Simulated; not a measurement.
**Tc of Sr (Fm-3m) from its phonons**

What Tc do the phonons of Sr (Fm-3m) give, and how does it depend on μ*? The cell shown first is a relaxed one, from steps not shown here.

Calculated with an electronic-structure code; DFT PBE, scalar-relativistic, plane waves, PAW; PAW set soft_1.

### Step 1. The cell after earlier relaxation steps

Symmetry: Fm-3m, No. 225, cubic system. Conventional cell: a = 6.021 Å, b = 6.021 Å, c = 6.021 Å, α = 90.00°, β = 90.00°, γ = 90.00°. Sr has 12 Sr at 4.26 Å nearest.

### Step 2. Resistivity: q 4×4×4, k 12×12×12, scattering 16×16×16

The run that gives the couplings also evaluates McMillan's and Allen and Dynes's formulas and, where asked, the Eliashberg equations, over a range of μ*.

The input, input.yaml:

```yaml
crystal:
  lattice:
    - [0.0, 3.010505936, 3.010505936]
    - [3.010505936, 0.0, 3.010505936]
    - [3.010505936, 3.010505936, 0.0]
  atoms:
    - { symbol: Sr, position: [0.0, 0.0, 0.0] }
kpoints:
  mp_grid: { grid: [12, 12, 12] }
hamiltonian:
  xc: pbe
  pseudopotentials: { kind: paw, paw: { folder: soft_1 } }
scf:
  occupations: { method: methfessel_paxton, width: 0.2 }
output:
  eigenvalues: true
phonons:
  method: dfpt
  qmesh: [4, 4, 4]
  temperatures: { t_max: 1000, t_step: 50 }
  qpath:
    path:
      - [[0.0, 0.0, 0.0], [0.5, 0.0, 0.5], [0.625, 0.25, 0.625]]
      - [[0.375, 0.375, 0.75], [0.0, 0.0, 0.0], [0.5, 0.5, 0.5], [0.5, 0.25, 0.75], [0.5, 0.0, 0.5]]
    npoints: 6
  electrical_resistivity:
    mesh: [16, 16, 16]
    temperatures: [20.0, 50.0, 80.0, 100.0, 150.0, 200.0, 273.0, 300.0, 400.0, 500.0, 600.0, 800.0]
  superconductivity: { mesh: [16, 16, 16] }
```

Command:

```
$ dft run input.yaml --threads 16 --pin off --max-ram 92160MiB --backend cuda --events-out ev --progress --plain --runs-dir out --max-vram 78GiB
```

Numbers of over 12 decimals in the logs are rounded to 6 here.

The program printed:

```text
Engine: dft, aarch64-unknown-linux-gnu
Pseudopotentials: kind: paw
Pseudopotential: Sr, paw, valence charge 10, recommended cutoff 420 eV (normal), soft_1/Sr.paw
Functional definition: PBE
  parameter kappa = 0.804
  parameter beta = 0.066725
  exchange = pbe_x(kappa = kappa, mu = beta*pi^2/3)
  correlation = pbe_c(beta = beta)
[...]
Crystal: 1 atoms, lattice volume = 54.569 Å³
Basis set: ecut = 420 eV, 1067 PW (Γ), exchange–correlation on 60×60×60 points (8 copies of the dense FFT grid, shifted against one another)
Bands: 9, of which v1, the nominal top of the filled ones, is band 5 counted from 1 (4 counted from 0)
Symmetry: 48 space group operations
k-points: 72 of 1728
Non-local potential: Sr, projectors of the file, l = 0: 3, l = 1: 2, l = 2: 2
PAW form: soft (Blöchl's): semilocal exchange-correlation on the pseudo side does not see the compensation charge
PAW one-centre angular grid: Sr, 110 points (default); XC on 64 Gauss nodes
Initial density: superposition of atomic densities (chi_scale 0.1, normalization cell)
Initial wavefunctions: pseudopotential atomic-orbital guess
[...]
Functional: x = pbe(κ = 0.804, μ = 0.219515), c = pbe(β = 0.066725)
SCF iter   1: F=—  HF=-3544.234547 eV  |F-HF|=—  |Δ(HF+E_count)|=         —  Δρ=5.24e-3  dr2=1.86e-2  ethr=3.10e-3  ⟨swp⟩=6.2  Hψ=5771  notcnv=0
preconditioner: auto → none  [metal: Δε(μ)=0.016 eV  Ē_g=3.511 eV  σ=0.200 eV  W_gap=0.07  n_scr=8 (ndim 8)  ℏωp=7.1 eV  f_vac=0.000  D(μ)=1.39/eV (n_scr^D=14)  sad-step TF]
SCF iter   2: F=—  HF=-3544.238910 eV  |F-HF|=—  |Δ(HF+E_count)|=   4.36e-3  S|Δr|=    0.00e0  Δρ=3.57e-3  dr2=1.03e-2  ethr=1.86e-4  ⟨swp⟩=1.1  Hψ=1232  notcnv=0
[...]
SCF iter   8: F=-3544.241147 eV  HF=-3544.241147 eV  |F-HF|=3.18e-12  |Δ(HF+E_count)|=  1.03e-10  S|Δr|=    0.00e0  Δρ=8.48e-8  dr2=4.58e-12  ethr=1.00e-12  ⟨swp⟩=6.7  Hψ=5827  notcnv=0
SCF 1 converged in 8 iterations: F = -3544.241147 eV  dr2 = 4.58e-12
  greatest PAW one-centre occupation: 0.988 electrons in one spin orbital (limit 2), on the Sr atom at site 0 (counted from 0), in its partial waves of l = 0
[...]
NSCF: frozen V_eff on 72 k-points, pencils in batches of 32, up to order 36
[...]
NSCF: frozen V_eff on 72 k-points
[...]
DFPT response loops at q = (0, 0, 0) (fractional): preconditioner auto → Kerker (q_TF=auto, 2.056 Å⁻¹) (partly filled bands, converged f_vac=0.000); β = 1.00, the filter's whole step (`scf.mixing.beta` (0.50) is not read by the response loops under this deck's `scf.mixing.preconditioner`; to damp them name `kerker` or `kerker_dos`, under which they read `scf.mixing.beta`, and type it under 1.00, their step now; both keys bind the ground state too); Anderson in place of MSR1; while a model of the screening serves, it and β = 1 on shorter waves in the place of filter and β
[...]
NSCF: frozen V_eff on 72 k-points
[...]
DFPT response loops at q = (0, 0, 0.25) (fractional): mixed as the last ones told, above
[...]
DFPT response loops at q = (0, 0, -0.5) (fractional): mixed as the last ones told, above
[...]
DFPT response loops at q = (0, 0.25, 0.25) (fractional): mixed as the last ones told, above
[...]
DFPT response loops at q = (0, 0.25, -0.5) (fractional): mixed as the last ones told, above
[...]
DFPT response loops at q = (0, 0.25, -0.25) (fractional): mixed as the last ones told, above
[...]
DFPT response loops at q = (0, -0.5, -0.5) (fractional): mixed as the last ones told, above
[...]
DFPT response loops at q = (0.25, -0.5, -0.25) (fractional): mixed as the last ones told, above
[...]
SCF iter   1: F=—  HF=-3544.234547 eV  |F-HF|=—  |Δ(HF+E_count)|=         —  Δρ=5.24e-3  dr2=1.86e-2  ethr=3.10e-3  ⟨swp⟩=6.2  Hψ=5771  notcnv=0
SCF iter   2: F=—  HF=-3544.238910 eV  |F-HF|=—  |Δ(HF+E_count)|=   4.36e-3  S|Δr|=    0.00e0  Δρ=3.57e-3  dr2=1.03e-2  ethr=1.86e-4  ⟨swp⟩=1.1  Hψ=1232  notcnv=0
SCF iter   3: F=—  HF=-3544.241203 eV  |F-HF|=—  |Δ(HF+E_count)|=   2.29e-3  S|Δr|=    0.00e0  Δρ=6.89e-4  dr2=5.96e-4  ethr=1.03e-4  ⟨swp⟩=1.0  Hψ=648  notcnv=0
SCF iter   4: F=—  HF=-3544.241159 eV  |F-HF|=—  |Δ(HF+E_count)|=   4.42e-5  S|Δr|=    0.00e0  Δρ=2.04e-4  dr2=1.94e-5  ethr=5.96e-6  ⟨swp⟩=2.8  Hψ=1015  notcnv=0
[...]
SCF 2 converged in 8 iterations: F = -3544.241147 eV  dr2 = 4.69e-12
[...]
SCF converged after 8 iterations
[...]
200.00      1.6233e1              no      1.6233e1      1.6233e1      1.6233e1        1.8997e1          1.5687e1
    273.00      2.0228e1              no      2.0228e1      2.0228e1      2.0228e1        2.4795e1          1.9647e1
    300.00      2.1529e1              no      2.1529e1      2.1529e1      2.1529e1        2.6804e1          2.0950e1
    400.00      2.5761e1              no      2.5761e1      2.5761e1      2.5761e1        3.3752e1          2.5234e1
    500.00      2.9388e1              no      2.9388e1      2.9388e1      2.9388e1        4.0174e1          2.8944e1
    600.00      3.2648e1              no      3.2648e1      3.2648e1      3.2648e1        4.6377e1          3.2297e1
    800.00      3.8535e1              no      3.8535e1      3.8535e1      3.8535e1        5.8581e1          3.8351e1
  mean free path at 20 K (of a tensor a third of its trace): 631 nm by what each carries, 419 by the Fermi surface alone
  Hall coefficient in a weak field at 20 K (a third of the trace): -1.025e-9 m³/C (as a tensor it moves by 37.8 % between the two finest meshes); by each state's relaxation time: -1.257e-9 m³/C; by a constant relaxation time: (none: it, or that of a finer mesh, parts from a neighbouring mesh's by over half of the finer one's)
  mean free path at 50 K (of a tensor a third of its trace): 83.5 nm by what each carries, 66.6 by the Fermi surface alone
  mean free path at 80 K (of a tensor a third of its trace): 47.0 nm by what each carries, 37.7 by the Fermi surface alone
  mean free path at 100 K (of a tensor a third of its trace): 38.4 nm by what each carries, 30.2 by the Fermi surface alone
  mean free path at 150 K (of a tensor a third of its trace): 28.4 nm by what each carries, 21.2 by the Fermi surface alone
  mean free path at 200 K (of a tensor a third of its trace): 23.9 nm by what each carries, 16.9 by the Fermi surface alone
  mean free path at 273 K (of a tensor a third of its trace): 20.3 nm by what each carries, 13.5 by the Fermi surface alone
  mean free path at 300 K (of a tensor a third of its trace): 19.4 nm by what each carries, 12.7 by the Fermi surface alone
  mean free path at 400 K (of a tensor a third of its trace): 16.9 nm by what each carries, 10.6 by the Fermi surface alone
  Hall coefficient in a weak field at 400 K (a third of the trace): 1.334e-9 m³/C (as a tensor it moves by 33.2 % between the two finest meshes); by each state's relaxation time: 1.282e-9 m³/C; by a constant relaxation time: (none: it, or that of a finer mesh, parts from a neighbouring mesh's by over half of the finer one's)
  mean free path at 500 K (of a tensor a third of its trace): 15.0 nm by what each carries, 9.32 by the Fermi surface alone
  Hall coefficient in a weak field at 500 K (a third of the trace): 1.290e-9 m³/C (as a tensor it moves by 29.8 % between the two finest meshes); by each state's relaxation time: 1.256e-9 m³/C; by a constant relaxation time: (none: it, or that of a finer mesh, parts from a neighbouring mesh's by over half of the finer one's)
  mean free path at 600 K (of a tensor a third of its trace): 13.6 nm by what each carries, 8.39 by the Fermi surface alone
  Hall coefficient in a weak field at 600 K (a third of the trace): 1.215e-9 m³/C (as a tensor it moves by 31.1 % between the two finest meshes); by each state's relaxation time: 1.194e-9 m³/C; by a constant relaxation time: (none: it, or that of a finer mesh, parts from a neighbouring mesh's by over half of the finer one's)
  mean free path at 800 K (of a tensor a third of its trace): 11.3 nm by what each carries, 7.11 by the Fermi surface alone
  Hall coefficient in a weak field at 800 K (a third of the trace): 1.069e-9 m³/C (as a tensor it moves by 30.8 % between the two finest meshes); by each state's relaxation time: 1.060e-9 m³/C; by a constant relaxation time: (none: it, or that of a finer mesh, parts from a neighbouring mesh's by over half of the finer one's)
  the resistivity times a path that all electrons share, by the Fermi surface of the deck's mesh alone (a third of the trace): 2.740e-15 Ω·m²
  not converged in the mesh (λ; λ_tr; the resistivity at 50 K by 17.88 %; the resistivity at 80 K by 2.12 %; the resistivity at 100 K by 7.95 %; the resistivity at 150 K by 21.09 %; the resistivity at 200 K by 25.69 %; the resistivity at 273 K by 26.87 %; the resistivity at 300 K by 26.66 %; the resistivity at 400 K by 25.13 %; the resistivity at 500 K by 22.29 %; the resistivity at 600 K by 19.41 %; the resistivity  [...]
  vibrations of 64 cells: unjudged by the run; compare a larger repeat
  the changes of the potential over all sites missed a rigid shift's by 0.00 % (the site terms' by 0.01 %)
  at the force constants' own smearing the fine mesh and the k-points of their solves give squared frequencies that differ by 0.8 % of the larger at the most, at (0, 0, 0.25)
--- Superconductivity: potentials and phonons of a 4×4×4 supercell ---
           mesh         λ    ħω_log (meV)  μ* declared at (meV)
       16×16×16    0.1485           6.581                8.444
          8×8×8    0.1901           7.210                8.620
          4×4×4   21.4113          10.360               10.368
  λ by the species' shares of the modes' patterns: Sr 0.1485
  with the Fermi level up to 12.8 meV (the hardest mode) off, states and modes as they are: density of states 0.6991 to 1.3166 /eV of one spin and cell, λ 0.1146 to 0.1652
  transition temperature on the deck's mesh (K), isotropic and anisotropic, restricted to the Fermi surface (FSR) and over the full bandwidth (FBW), and the last with the density of states resolved in a narrower window:
        μ*   McMillan   Allen–Dynes      iso. FSR      iso. FBW    aniso. FSR    aniso. FBW  narrow window
      0.08      0.000         0.000    none_found    none_found    none_found    none_found     none_found
      0.10      0.000         0.000    none_found    none_found    none_found    none_found     none_found
      0.12      0.000         0.000    none_found    none_found    none_found    none_found     none_found
      0.13      0.000         0.000    none_found    none_found    none_found    none_found     none_found
      0.14          -             -    none_found    none_found    none_found    none_found     none_found
      0.16          -             -    none_found    none_found    none_found    none_found     none_found
      0.20          -             -    none_found    none_found    none_found    none_found     none_found
  none_found: no transition down to 0.1 K
  isotope coefficients −∂ln Tc/∂ln M under μ* = 0.13, the force constants as they are, of the isotropic transitions restricted to the Fermi surface and over the full bandwidth: Sr - and -
  not converged in the mesh (λ): between neighbouring meshes, the two finest first, λ moves by 27.96 % and 11165.61 % and the anisotropic transition temperature over the full bandwidth at μ* = 0.13 by nothing (neither mesh has one) and (not known); converged means that the two finest part by at most 2.00 % and 5.00 %
  vibrations of 64 cells: unjudged by the run; compare a larger repeat
  the changes of the potential over all sites missed a rigid shift's by 0.00 % (the site terms' by 0.01 %)
  at the force constants' own smearing the fine mesh and the k-points of their solves give squared frequencies that differ by 0.8 % of the larger at the most, at (0, 0, 0.25)
```

Run time: 16 s. Hardware: 1 × NVIDIA GB200 with 16 threads of Arm Neoverse V2, shared host; peak memory 3 GiB; 1.9 min of CPU time.

Numbers from this step:

```
volume per atom                                                                : 54.57 Å³/atom
metallic on mesh                                                               : yes
gap on the k-mesh                                                              : 0 eV
zero point energy                                                              : 0.01282 eV/cell
share of imaginary modes in the plain interpolation between solved wavevectors : 0
highest frequency, solved or plainly interpolated                              : 103.5 cm⁻¹
Debye temperature (second moment)                                              : 133 K
resistivity at 300 K                                                           : 21.53 μΩ cm
coupling constant λ                                                            : 0.1485
density of states at the Fermi level                                           : 1.186 states/eV a spin and cell
log mean phonon energy ħω_log                                                  : 6.581 meV
transport coupling constant λ_tr                                               : 0.2087, 0.2087, 0.2087 (xx, yy, zz)
Drude plasma energy                                                            : 2.441, 2.441, 2.441 eV (xx, yy, zz)
resistivity times mean free path                                               : 27.4, 27.4, 27.4 × 10⁻¹⁶ Ω m² (xx, yy, zz)
second-moment phonon energy ħω₂                                                : 8.444 meV
coupling λ by branch                                                           : 0.0505, 0.0211, 0.077 (branches by rank of frequency)
```

An empty cell: under 1 mK by a formula, or no transition down to the floor of the Eliashberg search. Transition temperatures:

```csv
μ*,McMillan Tc (K),Allen–Dynes Tc (K)
0.08,-,-
0.1,-,-
0.12,-,-
0.13,-,-
0.14,-,-
0.16,-,-
0.2,-,-
```

### Step 3. Electron–phonon run: q 4×4×4, k 16×16×16, scattering 20×20×20

The next rung changes the k mesh of the density and its response; the scattering mesh, which samples the Fermi surface.

input.yaml, as its differences from that of step 2:

```diff
@@ -8,3 +8,3 @@
 kpoints:
-  mp_grid: { grid: [12, 12, 12] }
+  mp_grid: { grid: [16, 16, 16] }
 hamiltonian:
@@ -26,4 +26,4 @@
   electrical_resistivity:
-    mesh: [16, 16, 16]
+    mesh: [20, 20, 20]
     temperatures: [20.0, 50.0, 80.0, 100.0, 150.0, 200.0, 273.0, 300.0, 400.0, 500.0, 600.0, 800.0]
-  superconductivity: { mesh: [16, 16, 16] }
+  superconductivity: { mesh: [20, 20, 20] }
```

The program printed:

```text
[...]
Crystal: 1 atoms, lattice volume = 54.569 Å³
Basis set: ecut = 420 eV, 1067 PW (Γ), exchange–correlation on 60×60×60 points (8 copies of the dense FFT grid, shifted against one another)
Bands: 9, of which v1, the nominal top of the filled ones, is band 5 counted from 1 (4 counted from 0)
Symmetry: 48 space group operations
k-points: 145 of 4096
[...]
SCF iter   1: F=—  HF=-3544.235366 eV  |F-HF|=—  |Δ(HF+E_count)|=         —  Δρ=5.26e-3  dr2=1.90e-2  ethr=3.10e-3  ⟨swp⟩=6.2  Hψ=11671  notcnv=0
[...]
SCF iter   2: F=—  HF=-3544.239702 eV  |F-HF|=—  |Δ(HF+E_count)|=   4.34e-3  S|Δr|=    0.00e0  Δρ=3.59e-3  dr2=1.05e-2  ethr=1.90e-4  ⟨swp⟩=1.1  Hψ=2483  notcnv=0
[...]
SCF iter   8: F=-3544.241912 eV  HF=-3544.241912 eV  |F-HF|=2.27e-12  |Δ(HF+E_count)|=  7.37e-11  S|Δr|=    0.00e0  Δρ=5.93e-8  dr2=2.18e-12  ethr=1.00e-12  ⟨swp⟩=6.6  Hψ=11352  notcnv=0
SCF 1 converged in 8 iterations: F = -3544.241912 eV  dr2 = 2.18e-12
[...]
NSCF: frozen V_eff on 145 k-points, pencils in batches of 32, up to order 36
[...]
NSCF: frozen V_eff on 145 k-points
[...]
SCF iter   1: F=—  HF=-3544.235366 eV  |F-HF|=—  |Δ(HF+E_count)|=         —  Δρ=5.26e-3  dr2=1.90e-2  ethr=3.10e-3  ⟨swp⟩=6.2  Hψ=11671  notcnv=0
[...]
SCF iter   4: F=—  HF=-3544.241925 eV  |F-HF|=—  |Δ(HF+E_count)|=   3.15e-5  S|Δr|=    0.00e0  Δρ=1.90e-4  dr2=1.82e-5  ethr=6.00e-6  ⟨swp⟩=2.6  Hψ=1961  notcnv=0
[...]
SCF 2 converged in 8 iterations: F = -3544.241912 eV  dr2 = 2.23e-12
[...]
SCF converged after 8 iterations
[...]
300.00      2.1992e1              no      2.1992e1      2.1992e1      2.1992e1        2.8223e1          2.1669e1
    400.00      2.5821e1              no      2.5821e1      2.5821e1      2.5821e1        3.4989e1          2.5628e1
    500.00      2.9088e1              no      2.9088e1      2.9088e1      2.9088e1        4.1078e1          2.9016e1
    600.00      3.2042e1             yes      3.2042e1      3.2042e1      3.2042e1        4.6874e1          3.2078e1
    800.00      3.7482e1             yes      3.7482e1      3.7482e1      3.7482e1        5.8313e1          3.7703e1
[...]
vibrations of 64 cells: unjudged by the run; compare a larger repeat
[...]
--- Superconductivity: potentials and phonons of a 4×4×4 supercell ---
           mesh         λ    ħω_log (meV)  μ* declared at (meV)
       20×20×20    0.1257           6.706                8.466
       10×10×10    0.1912           6.686                8.353
          5×5×5    0.0744           7.055                8.221
  λ by the species' shares of the modes' patterns: Sr 0.1257
[...]
0.08      0.000         0.000    none_found    none_found    none_found    none_found     none_found
      0.10      0.000         0.000    none_found    none_found    none_found    none_found     none_found
      0.12          -             -    none_found    none_found    none_found    none_found     none_found
      0.13          -             -    none_found    none_found    none_found    none_found     none_found
      0.14          -             -    none_found    none_found    none_found    none_found     none_found
      0.16          -             -    none_found    none_found    none_found    none_found     none_found
      0.20          -             -    none_found    none_found    none_found    none_found     none_found
  none_found: no transition down to 0.1 K
[...]
vibrations of 64 cells: unjudged by the run; compare a larger repeat
[...]
```

Run time: 20 s. Hardware: 1 × NVIDIA GB200 with 16 threads; peak memory 3 GiB.

This step gave:

* zero point energy: 0.01281 eV/cell
* highest frequency, solved or plainly interpolated: 103.6 cm⁻¹
* resistivity at 300 K: 21.99 μΩ cm
* coupling constant λ: 0.1257
* density of states at the Fermi level: 0.8254 states/eV a spin and cell
* log mean phonon energy ħω_log: 6.706 meV
* transport coupling constant λ_tr: 0.1476, 0.1476, 0.1476 (xx, yy, zz)
* Drude plasma energy: 2.403, 2.403, 2.403 eV (xx, yy, zz)
* resistivity times mean free path: 27.25, 27.25, 27.25 × 10⁻¹⁶ Ω m² (xx, yy, zz)
* second-moment phonon energy ħω₂: 8.466 meV
* coupling λ by branch: 0.0428, 0.0189, 0.064 (branches by rank of frequency)

An empty cell: under 1 mK by a formula, or no transition down to the floor of the Eliashberg search. Transition temperatures:

```csv
μ*,McMillan Tc (K),Allen–Dynes Tc (K)
0.08,-,-
0.1,-,-
0.12,-,-
0.13,-,-
0.14,-,-
0.16,-,-
0.2,-,-
```

Between step 2 and this run (k-mesh 16×16×16 and scattering mesh 20×20×20) the value for the log mean phonon energy ħω_log moves from 6.58 meV to 6.71 meV.

(Part 1 of 2 ends here.)

[Logs are printed without paths, hosts, clocks, repeated set-up lines and the standing remarks that a program may print on its own settings, such as how far it seeks lower states.]

[Hosts, paths, dates, database ids (printed as entryN), source tags and the programs' standing remarks are cut or masked in the printed files.]
